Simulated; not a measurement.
# Magnetic state of NaVS2 from several starts

A self-consistent run ends on one state, which hangs on the start. Several orders of NaVS2 are therefore started and their energies compared.

Method: PBEsol with U = 3.2 eV on V d; plane-wave spin-polarised DFT, collinear, default PAW files, self-consistent single point.

In doubt: warnings of the run leave room for a lower electronic state (step 2), so energies may not be the lowest and differences between runs may mislead.

### 1. Starting point

Symmetry: R-3m, No. 166, trigonal system. The conventional cell has a = 3.599 Å, b = 3.599 Å, c = 19.383 Å, α = 90.00°, β = 90.00°, γ = 120.00°. Nearest to Na lie 6 S at 2.81 Å. Nearest to V lie 6 S at 2.47 Å. Nearest to S lie 3 V at 2.47 Å and 3 Na at 2.81 Å. Farther neighbours and most contacts between anions are not listed.

### 2. Run 1 (ferro +)

The first start has every moment pointing the same way.

The input, input.yaml:

```yaml
crystal:
  lattice:
    - [1.7993010104, 1.0388269227, 6.4610546979]
    - [-1.7993010104, 1.0388269227, 6.4610546979]
    - [0.0, -2.0776538454, 6.4610546979]
  atoms:
    - { symbol: Na, position: [0.5, 0.5, 0.5] }
    - { symbol: V, position: [0.0, 0.0, 0.0], spin: 2.0 }
    - { symbol: S, position: [0.26437887, 0.26437887, 0.26437887] }
    - { symbol: S, position: [0.73562113, 0.73562113, 0.73562113] }
magnetization:
  spin_polarized: true
kpoints:
  mp_grid: { grid: [8, 8, 8] }
hamiltonian:
  xc: pbesol
  hubbard: { sites: [{ species: V, l: d, u_eff: 3.2 }] }
scf:
  occupations: { method: fermi_dirac, width: 0.1 }
checkpoint:
  write: ground.run
  compress: false
  write_wavefunctions: false
  write_every: 100000
```

Launch:

```console
$ dft run input.yaml --threads 2 --pin off --max-ram 5120MiB --backend cpu --events-out ev --progress --plain --runs-dir out
```

Numbers of over 12 decimals in the logs are rounded to 6 here.

The program printed:

```text
basis.fft_grid_basis auto: the FFT boxes are laid along the combinations [[1, 0, -1], [0, 1, -1], [0, 0, 1]] of the cell's own vectors, 3.599, 3.599 and 6.787 Å long. The dense box has 25×25×48 points. Along the cell's own vectors, as sized, it would have 48×48×48, 3.69 times as many. Of the 12 symmetry operations that the crystal satisfies within crystal.symmetry.tolerance (time reversal apart; of a slab, those that [...]
Na: projections on atomic orbitals take those of the free atom [He] 2s2 2p6 3s1, of charge +0.00 (hamiltonian.pseudopotentials.projection_atoms); the dataset's partial waves leave at most 1.8e-8 of an orbital's norm unspanned inside its sphere
V: projections on atomic orbitals take those of the free atom [Ne] 3s2 3p6 3d3 4s2, of charge +0.00 (hamiltonian.pseudopotentials.projection_atoms); the dataset's partial waves leave at most 5.8e-7 of an orbital's norm unspanned inside its sphere
S: projections on atomic orbitals take those of the free atom [Ne] 3s2 3p4, of charge +0.00 (hamiltonian.pseudopotentials.projection_atoms); the dataset's partial waves leave at most 1.6e-7 of an orbital's norm unspanned inside its sphere
Engine: dft, aarch64-unknown-linux-gnu
Pseudopotentials: kind: paw
Pseudopotential: Na, paw, valence charge 9, recommended cutoff 420 eV (normal), Na.paw
Pseudopotential: V, paw, valence charge 13, recommended cutoff 420 eV (normal), V.paw
Pseudopotential: S, paw, valence charge 6, recommended cutoff 420 eV (normal), S.paw
Functional definition: PBEsol
  exchange = pbesol_x
  correlation = pbesol_c
Crystal: 4 atoms, lattice volume = 72.461 Å³
Basis set: ecut = 420 eV, 1407 PW (Γ), FFT grids on a1−a3, a2−a3, a3
Bands: 22, of which v1, the nominal top of the filled ones, is band 17 counted from 1 (16 counted from 0)
Symmetry: 12 space group operations
Space group: R-3m (ITA 166), of the structure as read, at distance tolerance 4.2e-5 Å
Magnetic group: BNS 166.97 (UNI 1327), of the structure as read, at distance tolerance 4.2e-5 Å
k-points: 65 of 512
Non-local potential: Na, projectors of the file, l = 0: 3, l = 1: 2, l = 2: 1
Non-local potential: V, projectors of the file, l = 0: 3, l = 1: 2, l = 2: 3, l = 3: 1
Non-local potential: S, projectors of the file, l = 0: 2, l = 1: 2, l = 2: 2
PAW form: soft (Blöchl's): semilocal exchange-correlation on the pseudo side does not see the compensation charge
PAW frozen core: Na, regenerated for the run's functional, and the local potential with it (the file was generated under x = pbe(κ = 0.804, μ = 0.219515), c = pbe(β = 0.066725))
PAW frozen core: V, regenerated for the run's functional, and the local potential with it (the file was generated under x = pbe(κ = 0.804, μ = 0.219515), c = pbe(β = 0.066725))
PAW frozen core: S, regenerated for the run's functional, and the local potential with it (the file was generated under x = pbe(κ = 0.804, μ = 0.219515), c = pbe(β = 0.066725))
PAW one-centre angular grid: Na, 110 points (default); XC on 64 Gauss nodes
PAW one-centre angular grid: V, 590 points (default); XC on 64 Gauss nodes
PAW one-centre angular grid: S, 110 points (default); XC on 64 Gauss nodes
Initial density: superposition of atomic densities (chi_scale 0.1, normalization cell, long waves kept (reshape's long-wave potential 0.16 eV rms))
Starting moments: Σ|m| = 2 μB on 1 of 4 sites
Initial wavefunctions: pseudopotential atomic-orbital guess
Functional: x = pbesol(κ = 0.804, μ = 0.123457), c = pbesol(β = 0.046)
SCF iter   1: F=—  HF=-6132.576102 eV  |F-HF|=—  |Δ(HF+E_count)|=         —  Δρ=2.69e-2 (↑2.69e-2 ↓2.58e-2)  dr2=2.10e0  dr2_m=1.08e-1  M=2.000 μB ∫|m|=2.425 μB  β_m=1.00  ethr=3.10e-3  ⟨swp⟩=5.2  Hψ=11611  notcnv=0
preconditioner: auto → Kerker (q_TF=auto, 2.405 Å⁻¹)  [metal: Δε(μ)=0.001 eV  Ē_g=7.839 eV  σ=0.100 eV  W_gap=0.00  n_scr=22 (ndim 8)  ℏωp=18.5 eV  f_vac=0.000  D(μ)=3.89/eV (n_scr^D=36)]
spin=Collinear: Kerker preconditioning applied to the charge; magnetization (m = ρ↑ − ρ↓) channel mixes plain (no charge-response kernel on spin).
SCF iter   2: F=—  HF=-6132.617017 eV  |F-HF|=—  |Δ(HF+E_count)|=   4.09e-2  Δρ=1.66e-2 (↑1.66e-2 ↓1.57e-2)  dr2=9.81e-1  dr2_m=1.34e-2  M=2.000 μB ∫|m|=2.671 μB  β_m=1.00  ethr=3.10e-3  ⟨swp⟩=2.1  Hψ=4534  notcnv=0
SCF iter   3: F=—  HF=-6132.480081 eV  |F-HF|=—  |Δ(HF+E_count)|=   1.37e-1  Δρ=7.11e-3 (↑7.11e-3 ↓6.09e-3)  dr2=2.63e-1  dr2_m=2.26e-3  M=2.000 μB ∫|m|=2.770 μB  β_m=1.00  ethr=2.88e-3  ⟨swp⟩=2.0  Hψ=5098  notcnv=0
SCF iter   4: F=—  HF=-6132.484794 eV  |F-HF|=—  |Δ(HF+E_count)|=   4.71e-3  Δρ=4.47e-3 (↑4.47e-3 ↓4.46e-3)  dr2=6.56e-2  dr2_m=2.39e-4  M=2.000 μB ∫|m|=2.790 μB  β_m=1.00  ethr=7.72e-4  ⟨swp⟩=2.3  Hψ=5326  notcnv=0
SCF iter   5: F=—  HF=-6132.506592 eV  |F-HF|=—  |Δ(HF+E_count)|=   2.18e-2  Δρ=2.11e-3 (↑2.11e-3 ↓1.75e-3)  dr2=7.54e-3  dr2_m=3.81e-4  M=2.001 μB ∫|m|=2.823 μB  β_m=1.00  ethr=1.93e-4  ⟨swp⟩=2.0  Hψ=5667  notcnv=0  defer=4
SCF iter   6: F=—  HF=-6132.533864 eV  |F-HF|=—  |Δ(HF+E_count)|=   2.73e-2  Δρ=1.63e-3 (↑1.63e-3 ↓1.36e-3)  dr2=4.89e-3  dr2_m=1.14e-4  M=2.001 μB ∫|m|=2.832 μB  β_m=1.00  ethr=2.22e-5  ⟨swp⟩=1.0  Hψ=2936  notcnv=0  defer=4
SCF iter   7: F=—  HF=-6132.551953 eV  |F-HF|=—  |Δ(HF+E_count)|=   1.81e-2  Δρ=2.87e-3 (↑2.87e-3 ↓6.52e-4)  dr2=1.23e-2  dr2_m=8.82e-4  M=2.001 μB ∫|m|=2.792 μB  β_m=0.30  ethr=1.44e-5  ⟨swp⟩=2.0  Hψ=5455  notcnv=0  defer=4
SCF iter   8: F=—  HF=-6132.560497 eV  |F-HF|=—  |Δ(HF+E_count)|=   8.54e-3  Δρ=1.04e-3 (↑1.04e-3 ↓2.99e-4)  dr2=7.82e-4  dr2_m=1.67e-4  M=2.001 μB ∫|m|=2.829 μB  β_m=1.00  ethr=1.44e-5  ⟨swp⟩=2.1  Hψ=4972  notcnv=0  defer=4
SCF iter   9: F=—  HF=-6132.567341 eV  |F-HF|=—  |Δ(HF+E_count)|=   6.84e-3  Δρ=1.42e-3 (↑1.42e-3 ↓5.27e-4)  dr2=3.17e-3  dr2_m=1.53e-4  M=2.002 μB ∫|m|=2.841 μB  β_m=1.00  ethr=2.30e-6  ⟨swp⟩=1.5  Hψ=3392  notcnv=0  defer=4
SCF iter  10: F=—  HF=-6132.571188 eV  |F-HF|=—  |Δ(HF+E_count)|=   3.85e-3  Δρ=4.04e-4 (↑3.80e-4 ↓4.04e-4)  dr2=2.30e-4  dr2_m=5.10e-5  M=2.002 μB ∫|m|=2.831 μB  β_m=0.30  ethr=2.30e-6  ⟨swp⟩=2.0  Hψ=4809  notcnv=0  defer=4
[...]
spin-set hold released at iteration 11 (site moments contracting): the magnetisation degrees of freedom join the quasi-Newton model from the next iteration; the mixer history was flushed
[...]
SCF 1 converged in 25 iterations: F = -6132.575773 eV  dr2 = 4.46e-8
  greatest PAW one-centre occupation: 1.000 electrons in one spin orbital (limit 2), on the V atom at site 1 (counted from 0), in its partial waves of l = 0
Following the negative reading down, search 1: the free energy F (with its fill's electron-count term) along its direction. At the converged state itself: F - F(close) = +3.638e-12 eV
  point 1 (+, 4.0e-4 eV away): F - F(close) = -7.021e-5 eV
  point 2 (+, 1.6e-3 eV away): F - F(close) = -2.203e-4 eV
  point 3 (+, 6.4e-3 eV away): F - F(close) = -5.287e-4 eV
  point 4 (+, 2.6e-2 eV away): F - F(close) = +2.273e-4 eV
  point 5 (-, 4.0e-4 eV away): F - F(close) = -7.009e-5 eV
  point 6 (-, 1.6e-3 eV away): F - F(close) = -3.412e-4 eV
  point 7 (-, 6.4e-3 eV away): F - F(close) = -1.730e-3 eV
  point 8 (-, 2.6e-2 eV away): F - F(close) = -9.408e-3 eV
  point 9 (-, 1.0e-1 eV away): F - F(close) = -5.124e-2 eV
  point 10 (-, 4.1e-1 eV away): F - F(close) = -1.789e-1 eV
  point 11 (-, 1.6e0 eV away): F - F(close) = -2.621e-1 eV
  point 12 (-, 6.6e0 eV away): F - F(close) = -2.116e-1 eV
Initial density: handed on by an earlier stage of this run
Starting moments: Σ|m| = 2 μB on 1 of 4 sites; this step starts from the density that it was given
Initial wavefunctions: those handed on with the density
[...]
preconditioner: auto → Resta (q_TF=auto, 2.405 Å⁻¹)  ε∞=6.9  [insulator: Δε(μ)=0.281 eV  Ē_g=7.600 eV  σ=0.100 eV  W_gap=0.58  n_scr=22 (ndim 8)  ℏωp=18.5 eV  f_vac=0.002  D(μ)=0.53/eV (n_scr^D=2)  ε∞_Penn≈6.9]
spin=Collinear: Resta preconditioning applied to the charge; magnetization (m = ρ↑ − ρ↓) channel mixes plain (no charge-response kernel on spin).
[...]
SCF iter   4: F=—  HF=-6132.901020 eV  |F-HF|=—  |Δ(HF+E_count)|=   2.32e-3  Δρ=1.11e-3 (↑1.11e-3 ↓4.27e-4)  dr2=2.15e-3  dr2_m=9.83e-5  M=2.000 μB ∫|m|=2.330 μB  β_m=0.80  ethr=5.19e-5  ⟨swp⟩=2.0  Hψ=4321  notcnv=0
SCF iter   5: F=—  HF=-6132.900851 eV  |F-HF|=—  |Δ(HF+E_count)|=   1.68e-4  Δρ=2.12e-4 (↑1.14e-4 ↓2.12e-4)  dr2=1.25e-4  dr2_m=3.58e-6  M=2.000 μB ∫|m|=2.324 μB  β_m=0.80  ethr=6.32e-6  ⟨swp⟩=2.1  Hψ=3846  notcnv=0
SCF iter   6: F=—  HF=-6132.900847 eV  |F-HF|=—  |Δ(HF+E_count)|=   3.97e-6  Δρ=1.08e-4 (↑9.54e-5 ↓1.08e-4)  dr2=3.91e-5  dr2_m=6.04e-7  M=2.000 μB ∫|m|=2.322 μB  β_m=0.90  ethr=3.67e-7  ⟨swp⟩=2.3  Hψ=4315  notcnv=0
SCF iter   7: F=—  HF=-6132.900845 eV  |F-HF|=—  |Δ(HF+E_count)|=   1.71e-6  Δρ=1.60e-5 (↑1.51e-5 ↓1.60e-5)  dr2=6.20e-7  dr2_m=2.84e-8  M=2.000 μB ∫|m|=2.320 μB  β_m=0.95  ethr=1.15e-7  ⟨swp⟩=1.5  Hψ=3350  notcnv=0
SCF iter   8: F=—  HF=-6132.900846 eV  |F-HF|=—  |Δ(HF+E_count)|=   8.15e-8  Δρ=8.84e-6 (↑8.84e-6 ↓4.68e-6)  dr2=1.03e-7  dr2_m=7.59e-9  M=2.000 μB ∫|m|=2.319 μB  β_m=0.93  ethr=2.94e-10  ⟨swp⟩=4.1  Hψ=9946  notcnv=0
SCF iter   9: F=-6132.900845 eV  HF=-6132.900846 eV  |F-HF|=4.97e-8  |Δ(HF+E_count)|=   6.89e-9  Δρ=5.23e-6 (↑5.23e-6 ↓2.11e-6)  dr2=5.57e-8  dr2_m=1.91e-9  M=2.000 μB ∫|m|=2.319 μB  ethr=2.94e-10  ⟨swp⟩=2.0  Hψ=5515  notcnv=0
SCF 2 converged in 9 iterations: F = -6132.900845 eV  dr2 = 5.57e-8
The result is that of the SCF that stage 1 started: 0.33 eV lower in free energy than the state whose close was followed first; 25 iterations were spent on what was left
Symmetry: 4 space group operations
k-points: 150 of 512
Initial density: read from a saved state, or passed on in memory by an earlier SCF of this step, an earlier step, the calling program or the single point that the run made first
Initial wavefunctions: those read from a saved state, or passed on in memory by an earlier step or the calling program
iter 1 solved again at ethr=1.64e-10 eV; its pass at ethr=2.94e-6 eV (dr2=5.57e-8 eV) is discarded
SCF iter   1: F=—  HF=-6132.900846 eV  |F-HF|=—  |Δ(HF+E_count)|=         —  Δρ=5.25e-6 (↑5.25e-6 ↓2.12e-6)  dr2=5.57e-8  dr2_m=1.93e-9  M=2.000 μB ∫|m|=2.319 μB  ethr=1.64e-10  ⟨swp⟩=1.0  Hψ=34881  notcnv=0
preconditioner: auto → Resta (q_TF=auto, 2.405 Å⁻¹)  ε∞=6.3  [insulator: Δε(μ)=1.267 eV  Ē_g=8.042 eV  σ=0.100 eV  W_gap=1.00  n_scr=22 (ndim 8)  ℏωp=18.5 eV  f_vac=0.003  D(μ)=0.01/eV (n_scr^D=0)  ε∞_Penn≈6.3]
spin=Collinear: Resta preconditioning applied to the charge; magnetization (m = ρ↑ − ρ↓) channel mixes plain (no charge-response kernel on spin).
SCF iter   2: F=—  HF=-6132.900844 eV  |F-HF|=—  |Δ(HF+E_count)|=   1.19e-6  Δρ=2.72e-5 (↑2.72e-5 ↓1.48e-5)  dr2=5.40e-7  dr2_m=9.45e-8  M=2.000 μB ∫|m|=2.319 μB  ethr=2.94e-6  ⟨swp⟩=1.4  Hψ=27950  notcnv=0
SCF iter   3: F=-6132.900846 eV  HF=-6132.900846 eV  |F-HF|=8.02e-9  |Δ(HF+E_count)|=   1.18e-6  Δρ=2.27e-6 (↑2.27e-6 ↓1.35e-6)  dr2=9.87e-9  dr2_m=2.48e-10  M=2.000 μB ∫|m|=2.319 μB  ethr=2.94e-10  ⟨swp⟩=1.2  Hψ=15035  notcnv=0
an SCF along what the orbitals of the run's state read of its open shells (or to have them read: on a GPU, or by another smearing), with 8 of the crystal's symmetry operations given up (150 k-points in place of 65), reached no lower state that the run goes on to. This is no proof of a minimum
SCF converged after 9 iterations
Magnetization: 2.0001 μB (18.0000 up, 16.0000 down)
Absolute magnetization: 2.3189 μB (∫|ρ↑−ρ↓|, with the PAW one-centre terms)
Spin contamination: 0.0433 ħ² per cell (⟨S²⟩ above its minimum at these occupations)
Per-site moments (μB) at R_I (Å): [(-0.00371251, 1.159688), (1.828764, 1.019053), (-0.058241, 1.019053), (-0.058241, 1.019053)]
Free energy (F): -6132.900845 eV
Harris-Foulkes:  -6132.900846 eV  (|F-HF|=4.97e-8)
Internal energy: -6132.900239 eV  (E = F + TS)
E sigma→0 (E₀):  -6132.900542 eV
Entropy (-TS):   -0.000606 eV (-0.152 meV/atom)
Fermi energy:    7.671352 eV
--- Per-component energies (eV) ---
  E_band       = -432.042859
  E_kinetic    = 669.583686
  E_local      = -2902.731815  (includes V_loc(G=0)·N_el)
  E_nonlocal   = 130.447816
  E_hartree    = 1154.121336
  E_xc         = -360.442346
  E_vxc        = -389.616035  (∫ρ·V_xc dr)
  E_hubbard    = 1.840886  (on-site DFT+U / exact-exchange correction)
  E_vhub       = -1.931722  (the Hubbard potential's part of the band-sum identity)
  E_paw        = -2508.634906  (= ΣΔE_a)
  E_vpaw       = -246.049454  (= ΣTr[D̂ρ^β])
  E_aug_tail   = 0.000266  (compensation charges beyond the density's cutoff)
  E_ewald      = -2317.413434
  E_core_change = 0.328271  (= ΣΔE_core)
  E_smearing   = -0.000606  (= −TS)
  E_closure    = 0.000000  (closes the sum)
  Σ components = -6132.900845   (vs F -6132.900845, Δ=0.00e0)
--- Band table (eV; the first three rows and the last of 130) ---
  k-point 0 ↑: bands = [... 13 lower, 5.2575, 5.2575, 6.5400, 7.0176, 7.0176, 8.3688, 10.1675, 10.1675, ... 1 higher]
  k-point 1 ↑: bands = [... 13 lower, 4.9907, 5.0527, 6.4344, 6.6647, 7.0513, 8.4780, 9.6277, 10.0379, ... 1 higher]
  k-point 2 ↑: bands = [... 13 lower, 4.6017, 4.7550, 5.8524, 6.4055, 6.9274, 8.6076, 9.3655, 9.8773, ... 1 higher]
  k-point 64 ↓: bands = [... 13 lower, 5.1013, 6.9075, 6.9075, 9.7413, 9.9433, 9.9433, 11.4855, 11.4855, ... 1 higher]
Occupation matrices written to <dir>
```

Run time: 81 s. Hardware: 2 threads of Arm Neoverse V1, shared host; peak memory 1.3 GiB; 2.6 min of CPU time.

Site moment by atom:

| atom | site moment (μB) |
| --- | --- |
| Na1 | 0.00 |
| V2 | 1.83 |
| S3 | -0.06 |
| S4 | -0.06 |

The run ends ferromagnetic, with moments up to 1.83 μB.

### 3. Order 2, typed as antiferro q=(0,0,1/2) +−

Wavevectors q are in fractions of the reciprocal vectors of the first cell as typed.

Now an order with opposed moments, at the same cutoff and smearing.

To compare like with like, the orbital state of the lowest run so far is carried over.

The cell is doubled to 8 atoms to hold this order.

The input, input.yaml:

```yaml
crystal:
  lattice:
    - [1.7993010104, 1.0388269227, 6.4610546979]
    - [-1.7993010104, 1.0388269227, 6.4610546979]
    - [0.0, -4.1553076908, 12.9221093958]
  atoms:
    - { symbol: Na, position: [0.5, 0.5, 0.25] }
    - { symbol: Na, position: [0.5, 0.5, 0.75] }
    - { symbol: V, position: [0.0, 0.0, 0.0], spin: 2.0 }
    - { symbol: V, position: [0.0, 0.0, 0.5], spin: -2.0 }
    - { symbol: S, position: [0.26437887, 0.26437887, 0.132189435] }
    - { symbol: S, position: [0.26437887, 0.26437887, 0.632189435] }
    - { symbol: S, position: [0.73562113, 0.73562113, 0.367810565] }
    - { symbol: S, position: [0.73562113, 0.73562113, 0.867810565] }
magnetization:
  spin_polarized: true
kpoints:
  mp_grid: { grid: [8, 8, 4] }
hamiltonian:
  xc: pbesol
  hubbard:
    occupation_matrices:
      a1_more:
        matrix:
          - [0.1105, 0.0, 0.0, 0.0, 0.0]
          - [0.0, 0.6445, 0.0, 0.0, 0.301]
          - [0.0, 0.0, 0.6445, 0.301, 0.0]
          - [0.0, 0.0, 0.301, 0.7126, 0.0]
          - [0.0, 0.301, 0.0, 0.0, 0.7126]
      a1_less:
        matrix:
          - [0.0678, 0.0, 0.0, 0.0, 0.0]
          - [0.0, 0.1863, 0.0, 0.0, -0.0912]
          - [0.0, 0.0, 0.1863, -0.0912, 0.0]
          - [0.0, 0.0, -0.0912, 0.1217, 0.0]
          - [0.0, -0.0912, 0.0, 0.0, 0.1217]
    sites:
      - { site: 2, l: d, u_eff: 3.2, starting_ns: [{ spin: up, occupation_matrix: a1_more }, { spin: down, occupation_matrix: a1_less }] }
      - { site: 3, l: d, u_eff: 3.2, starting_ns: [{ spin: up, occupation_matrix: a1_less }, { spin: down, occupation_matrix: a1_more }] }
scf:
  occupations: { method: fermi_dirac, width: 0.1 }
  lower_state_search: "off"
checkpoint:
  write: ground.run
  compress: false
  write_wavefunctions: false
  write_every: 100000
```

The program printed:

```text
[...]
Crystal: 8 atoms, lattice volume = 144.921 Å³
Basis set: ecut = 420 eV, 2815 PW (Γ)
Bands: 44, of which v1, the nominal top of the filled ones, is band 34 counted from 1 (33 counted from 0)
[... 1 set-up line as in the run before ...]
[...]
k-points: 78 of 256
[...]
Starting moments: Σ|m| = 4 μB on 2 of 8 sites
Starting magnetic order: antiferromagnet; a translation exchanges its spin sublattices: spin-degenerate at every k-point
[...]
SCF iter   1: F=—  HF=-12266.461489 eV  |F-HF|=—  |Δ(HF+E_count)|=         —  Δρ=3.50e-2 (↑3.50e-2 ↓3.50e-2)  dr2=4.64e0  dr2_m=5.73e-1  M=0.000 μB ∫|m|=4.351 μB  β_m=1.00  ethr=3.10e-3  ⟨swp⟩=6.2  Hψ=12303  notcnv=0
[...]
SCF iter  29: F=-12265.786970 eV  HF=-12265.786970 eV  |F-HF|=1.29e-9  |Δ(HF+E_count)|=   1.39e-7  Δρ=1.75e-6 (↑1.75e-6 ↓1.75e-6)  dr2=7.58e-9  dr2_m=1.97e-9  M=0.000 μB ∫|m|=4.498 μB  ethr=1.47e-10  ⟨swp⟩=2.9  Hψ=6864  notcnv=0
SCF 1 converged in 29 iterations: F = -12265.786970 eV  dr2 = 7.58e-9
[...]
SCF converged after 29 iterations
Magnetization: 0.0000 μB (34.0000 up, 34.0000 down)
Absolute magnetization: 4.4955 μB (∫|ρ↑−ρ↓|, with the PAW one-centre terms)
[...]
Per-site moments (μB) at R_I (Å): [(4.5412594916367975e-18, 1.159688), (-8.111158783479093e-17, 1.159688), (1.778209, 1.019053), (-1.778209, 1.019053), (-0.018676, 1.019053), (0.018676, 1.019053), (0.018676, 1.019053), (-0.018676, 1.019053)]
Free energy (F): -12265.786970 eV
[...]
Internal energy: -12265.785984 eV  (E = F + TS)
E sigma→0 (E₀):  -12265.786477 eV
Entropy (-TS):   -0.000986 eV (-0.123 meV/atom)
Fermi energy:    7.663228 eV
[...]
--- Specified on-site occupations, and those of the state reported ---
  electrons in the specified blocks: 7.0170 specified, 7.0135 found
  site 2 (l=d) ↑: largest change of an orbital's occupation 0.1003; electrons 2.8247 specified, 2.7964 found; spectral distance 0.0172
  site 3 (l=d) ↓: largest change of an orbital's occupation 0.1003; electrons 2.8247 specified, 2.7964 found; spectral distance 0.0172
[...]
Occupation matrices written to <dir>
```

Run time: 41 s. Hardware: 2 threads; peak memory 1.1 GiB; 81 s of CPU time.

Site moment by atom:

| atom | site moment (μB) |
| --- | --- |
| Na1 | 0.00 |
| Na2 | 0.00 |
| V3 | 1.78 |
| V4 | -1.78 |
| S5 | -0.02 |
| S6 | 0.02 |
| S7 | 0.02 |
| S8 | -0.02 |

The run ends antiferromagnetic, with moments up to 1.78 μB, 1.84 meV an atom above the first run in free energy.

### 4. The states side by side

Lowest of the starts tried; no proof of the ground state. Ranking, by row:

| typed order | final state | order kept | energy over the lowest (meV an atom) | energy (meV a magnetic atom) | largest moment (μB) | net moment (μB a cell) | atoms |
| --- | --- | --- | --- | --- | --- | --- | --- |
| ferro + | ferromagnetic | yes | 0 | 0 | 1.829 | 2 | 4 |
| antiferro q=(0,0,1/2) +- | antiferromagnetic | yes | 1.84 | 7.361 | 1.778 | 0 | 8 |

### 5. Outcome

| Property | Result |
| --- | --- |
| lowest state found | ferromagnetic (typed ferro +) |
| largest site moment in that state | 1.83 μB |
| net moment a cell in that state | 2 μB |
| next state | antiferromagnetic, 7.36 meV a magnetic atom higher |

In words: Of the runs that finished, the ferromagnetic state from the start «ferro +» lies lowest, with moments up to 1.83 μB, 7.4 meV a magnetic atom below the next, an antiferromagnetic state. The moments on V change by no more than 3 % between the orders, so they keep their size. A coupling run on the lowest state with moments reads a negative rotation (-1.8 meV a cell at q = (0.38, -0.50, -0.38) of its cell, a point of a coarse mesh), so another order, collinear or not, may lie lower; for orders in the ranking the self-consistent energies outweigh this reading.

Caveats: Only 2 distinct collinear end states were compared; further patterns, canted and longer-period orders are not in the ranking. The cell is a computed entry of a database, at its computed volume; whether it is the phase that this substance takes at low temperature was not checked, so the results belong to this structure alone.

[Logs and program files are shortened in this print: banners, set-up blocks, solver, clock and traceback lines can be left out without a mark of their own.]

[Logs are printed without paths, hosts, clocks, repeated set-up lines and the standing remarks that a program may print on its own settings, such as how far it seeks lower states.]

[Hosts, paths, dates, database ids (printed as entryN), source tags and the programs' standing remarks are cut or masked in the printed files.]

[Where a cell is said to come from a database of computed structures, the database is the Materials Project.]
